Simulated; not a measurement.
## Dielectric function and optical constants of Bi2Se3 (Paraguanajuatite): ground state and bands

DFT, PBE, plane-wave PAW, default files, scalar-relativistic, ground state.

First the ground state: is it a metal or has it a gap?

Contents of input.yaml:

```yaml
crystal:
  lattice:
    - [2.0715, 1.1959810826, 9.5453333333]
    - [-2.0715, 1.1959810826, 9.5453333333]
    - [0.0, -2.3919621653, 9.5453333333]
  atoms:
    - { symbol: Bi, position: [0.5992, 0.5992, 0.5992] }
    - { symbol: Bi, position: [0.4008, 0.4008, 0.4008] }
    - { symbol: Se, position: [0.7883, 0.7883, 0.7883] }
    - { symbol: Se, position: [0.2117, 0.2117, 0.2117] }
    - { symbol: Se, position: [0.0, 0.0, 0.0] }
kpoints:
  mp_grid: { grid: [6, 6, 6] }
  band_path:
    path:
      - [[0.0, 0.0, 0.0], [0.5, 0.0, 0.0], [0.5, 0.17713253, -0.17713253]]
      - [[0.82286747, 0.5, 0.17713253], [0.5, 0.5, 0.5], [0.0, 0.0, 0.0], [0.33856627, 0.0, -0.33856627]]
      - [[0.66143373, 0.33856627, 0.0], [0.5, 0.5, 0.0], [0.66143373, 0.66143373, 0.17713253], [0.5, 0.5, 0.5]]
      - [[0.5, 0.0, 0.0], [0.82286747, 0.33856627, 0.33856627]]
    npoints: 6
scf:
  occupations: { method: fermi_dirac, width: 0.05 }
  n_extra_bands: 9
hamiltonian:
  xc: pbe
  pseudopotentials: { kind: paw }
output:
  forces: true
  stress: true
  populations: true
  write_bands: true
  write_density: true
  write_potential: true
  elf: true
  volumetric_format: npy
```

On the command line:

```bash
$ dft run input.yaml --threads 4 --pin off --max-ram 8192MiB --backend cpu --events-out ev --progress --plain --runs-dir out
```

Q: Predict the electronic bands.

The 78 valence electrons fill 39 bands exactly, which allows a gap.

Electrostatic potential energy in the ac plane of the conventional cell at fractional y = 0.333, with atoms of Bi and Se within 0.2 Å of it. With pseudopotentials it is smooth inside the atoms' cores, unlike the true potential.

Valence density in the ac plane of the conventional cell at fractional y = 0.333, with atoms of Bi and Se within 0.2 Å of it. It is the smooth field of the valence electrons, not physical close to the nuclei.

Numbers from this step:

| Property | Result |
| --- | --- |
| volume | 141.9 Å³ |
| gap on the path | 0.2210 eV |
| least direct gap on the path | 0.2210 eV |

Electronic bands along the path, in eV, zero at the Fermi level; v1 is the highest filled band, c1 the lowest empty one:

```tsv
point	v4	v3	v2	v1	c1	c2	c3	c4
Γ	-1.98	-1.32	-1.32	-0.11	0.11	1.29	1.29	2.02
halfway	-1.95	-1.36	-1.26	-0.64	1.10	1.84	2.08	2.66
L	-3.11	-2.26	-1.35	-0.67	0.73	1.81	2.86	3.04
halfway	-2.53	-2.25	-1.79	-1.40	2.14	2.44	3.07	3.17
B1	-2.76	-2.00	-1.18	-0.81	1.55	2.13	2.75	3.68
jump to B	-2.76	-2.00	-1.18	-0.81	1.55	2.13	2.75	3.68
halfway	-1.85	-1.81	-1.26	-1.10	1.75	2.18	2.33	2.55
Z	-1.65	-1.49	-1.49	-0.56	0.52	1.59	1.59	1.95
halfway	-1.85	-1.40	-1.40	-0.38	0.37	1.42	1.42	1.99
Γ	-1.98	-1.32	-1.32	-0.11	0.11	1.29	1.29	2.02
halfway	-2.70	-1.23	-0.79	-0.72	1.22	1.56	2.04	3.05
X	-3.11	-1.86	-1.33	-0.80	1.55	2.41	2.49	3.92
jump to Q	-3.11	-1.86	-1.33	-0.80	1.55	2.41	2.49	3.92
halfway	-3.21	-1.36	-0.89	-0.66	1.21	1.46	2.05	3.76
F	-2.00	-1.99	-1.75	-1.11	1.23	1.85	2.48	2.88
halfway	-2.26	-1.73	-1.72	-1.16	1.24	1.86	2.41	2.87
P1	-2.51	-1.63	-1.51	-1.24	1.20	1.93	2.25	2.87
halfway	-2.23	-1.58	-1.31	-0.53	0.94	1.81	2.40	2.72
Z	-1.65	-1.49	-1.49	-0.56	0.52	1.59	1.59	1.95
jump to L	-3.11	-2.26	-1.35	-0.67	0.73	1.81	2.86	3.04
halfway	-2.92	-1.91	-1.44	-0.91	0.94	1.94	2.48	2.92
P	-2.51	-1.63	-1.51	-1.24	1.20	1.93	2.25	2.87
```

Values in eV, 24 rows by 14 columns, each cell a mean:
```
 11  11  11  11  11  10   8   5   0  -2  -1   4   8  10
  9  11  12  11   9   4 -10 -32 -36 -36 -36 -33 -16   2
 10  10   9  10  10   9   7   1  -5  -7  -6   0   6   9
 12  12  11  12  12  13  13  13  13  13  13  13  13  13
 12  11  11  11  12  13  13  13  13  13  13  13  13  13
 10  10  10  10  10   8   4  -5 -12 -14 -12  -6   2   8
  9  11  12  11   9   4  -9 -29 -34 -35 -34 -31 -14   2
 11  10  10  10  11  11  10   8   5   4   5   7   9  11
 10   9   9   9  10  11  12  13  13  13  13  13  12  12
  7   5   3   4   7   9  10  11  11  11  11  11  11   9
 10  10  10  10  10   9   1  -6  -4  -3  -4  -6  -1   8
 13  13  13  13  13  11   7   0  -1  -1  -1   0   5  11
 12  11  11  11  12  13  13  13  13  13  13  13  13  13
  9   8   7   7   9  10  12  12  13  13  13  12  12  11
  7   5   4   5   7   9  10  11  11  11  11  11  11   9
 11  11  11  11  11  10   3  -5  -3  -2  -3  -4   0   9
 11  11  11  11  11  10   5  -2  -2  -2  -2  -2   3   9
  7   5   4   4   6   9  10  11  12  12  12  11  11   9
 10   8   7   8   9  11  12  13  13  13  13  13  12  11
 12  12  11  12  12  13  13  13  13  13  13  13  13  13
 12  13  13  13  13  11   4  -3  -2  -1  -2  -3   2  10
 10   9   9   9   9   9   3  -4  -3  -2  -3  -4   1   8
  7   5   4   5   7   9  11  11  12  12  12  12  11   9
 11   9   9   9  10  11  12  13  13  13  13  13  12  12
```

Values in e/Å³, 24 rows by 14 columns, each cell a mean:
```
 0  0  0  0  0  0  0  0  0  1  1  0  0  0
 0  0  0  0  0  0  1  3  5  6  5  3  1  0
 0  0  0  0  0  0  0  0  1  1  1  0  0  0
 0  0  0  0  0  0  0  0  0  0  0  0  0  0
 0  0  0  0  0  0  0  0  0  0  0  0  0  0
 0  0  0  0  0  0  0  1  1  2  1  1  0  0
 0  0  0  0  0  0  1  3  5  6  5  3  1  0
 0  0  0  0  0  0  0  0  0  0  0  0  0  0
 0  0  0  0  0  0  0  0  0  0  0  0  0  0
 0  0  0  0  0  0  0  0  0  0  0  0  0  0
 0  0  0  0  0  0  1  2  8 15 10  2  1  0
 0  0  0  0  0  0  0  1  3  5  3  1  0  0
 0  0  0  0  0  0  0  0  0  0  0  0  0  0
 0  0  0  0  0  0  0  0  0  0  0  0  0  0
 0  0  0  0  0  0  0  0  0  0  0  0  0  0
 0  0  0  0  0  0  0  1  6 13  8  2  1  0
 0  0  0  0  0  0  0  1  4  8  5  1  0  0
 0  0  0  0  0  0  0  0  0  0  0  0  0  0
 0  0  0  0  0  0  0  0  0  0  0  0  0  0
 0  0  0  0  0  0  0  0  0  0  0  0  0  0
 0  0  0  0  0  0  0  1  5 10  6  2  0  0
 0  0  0  0  0  0  0  1  5 11  7  2  1  0
 0  0  0  0  0  0  0  0  0  0  0  0  0  0
 0  0  0  0  0  0  0  0  0  0  0  0  0  0
```

Wall times in the study that this comes from, which may hold more runs than are used here (PBE, Bi2Se3, 5 atoms, k-mesh 6×6×6, cutoff 420 eV), all on 4 threads of Arm Neoverse V1, shared host:

| run | dense mesh | wall time |
| --- | --- | --- |
| SCF and bands | – | 6.6 s |
| SCF and optical response | 6×6×6 | 4.3 min |

[Logs are printed without paths, hosts, clocks, repeated set-up lines and the standing remarks that a program may print on its own settings, such as how far it seeks lower states.]

[Hosts, paths, dates, database ids (printed as entryN), source tags and the programs' standing remarks are cut or masked in the printed files.]
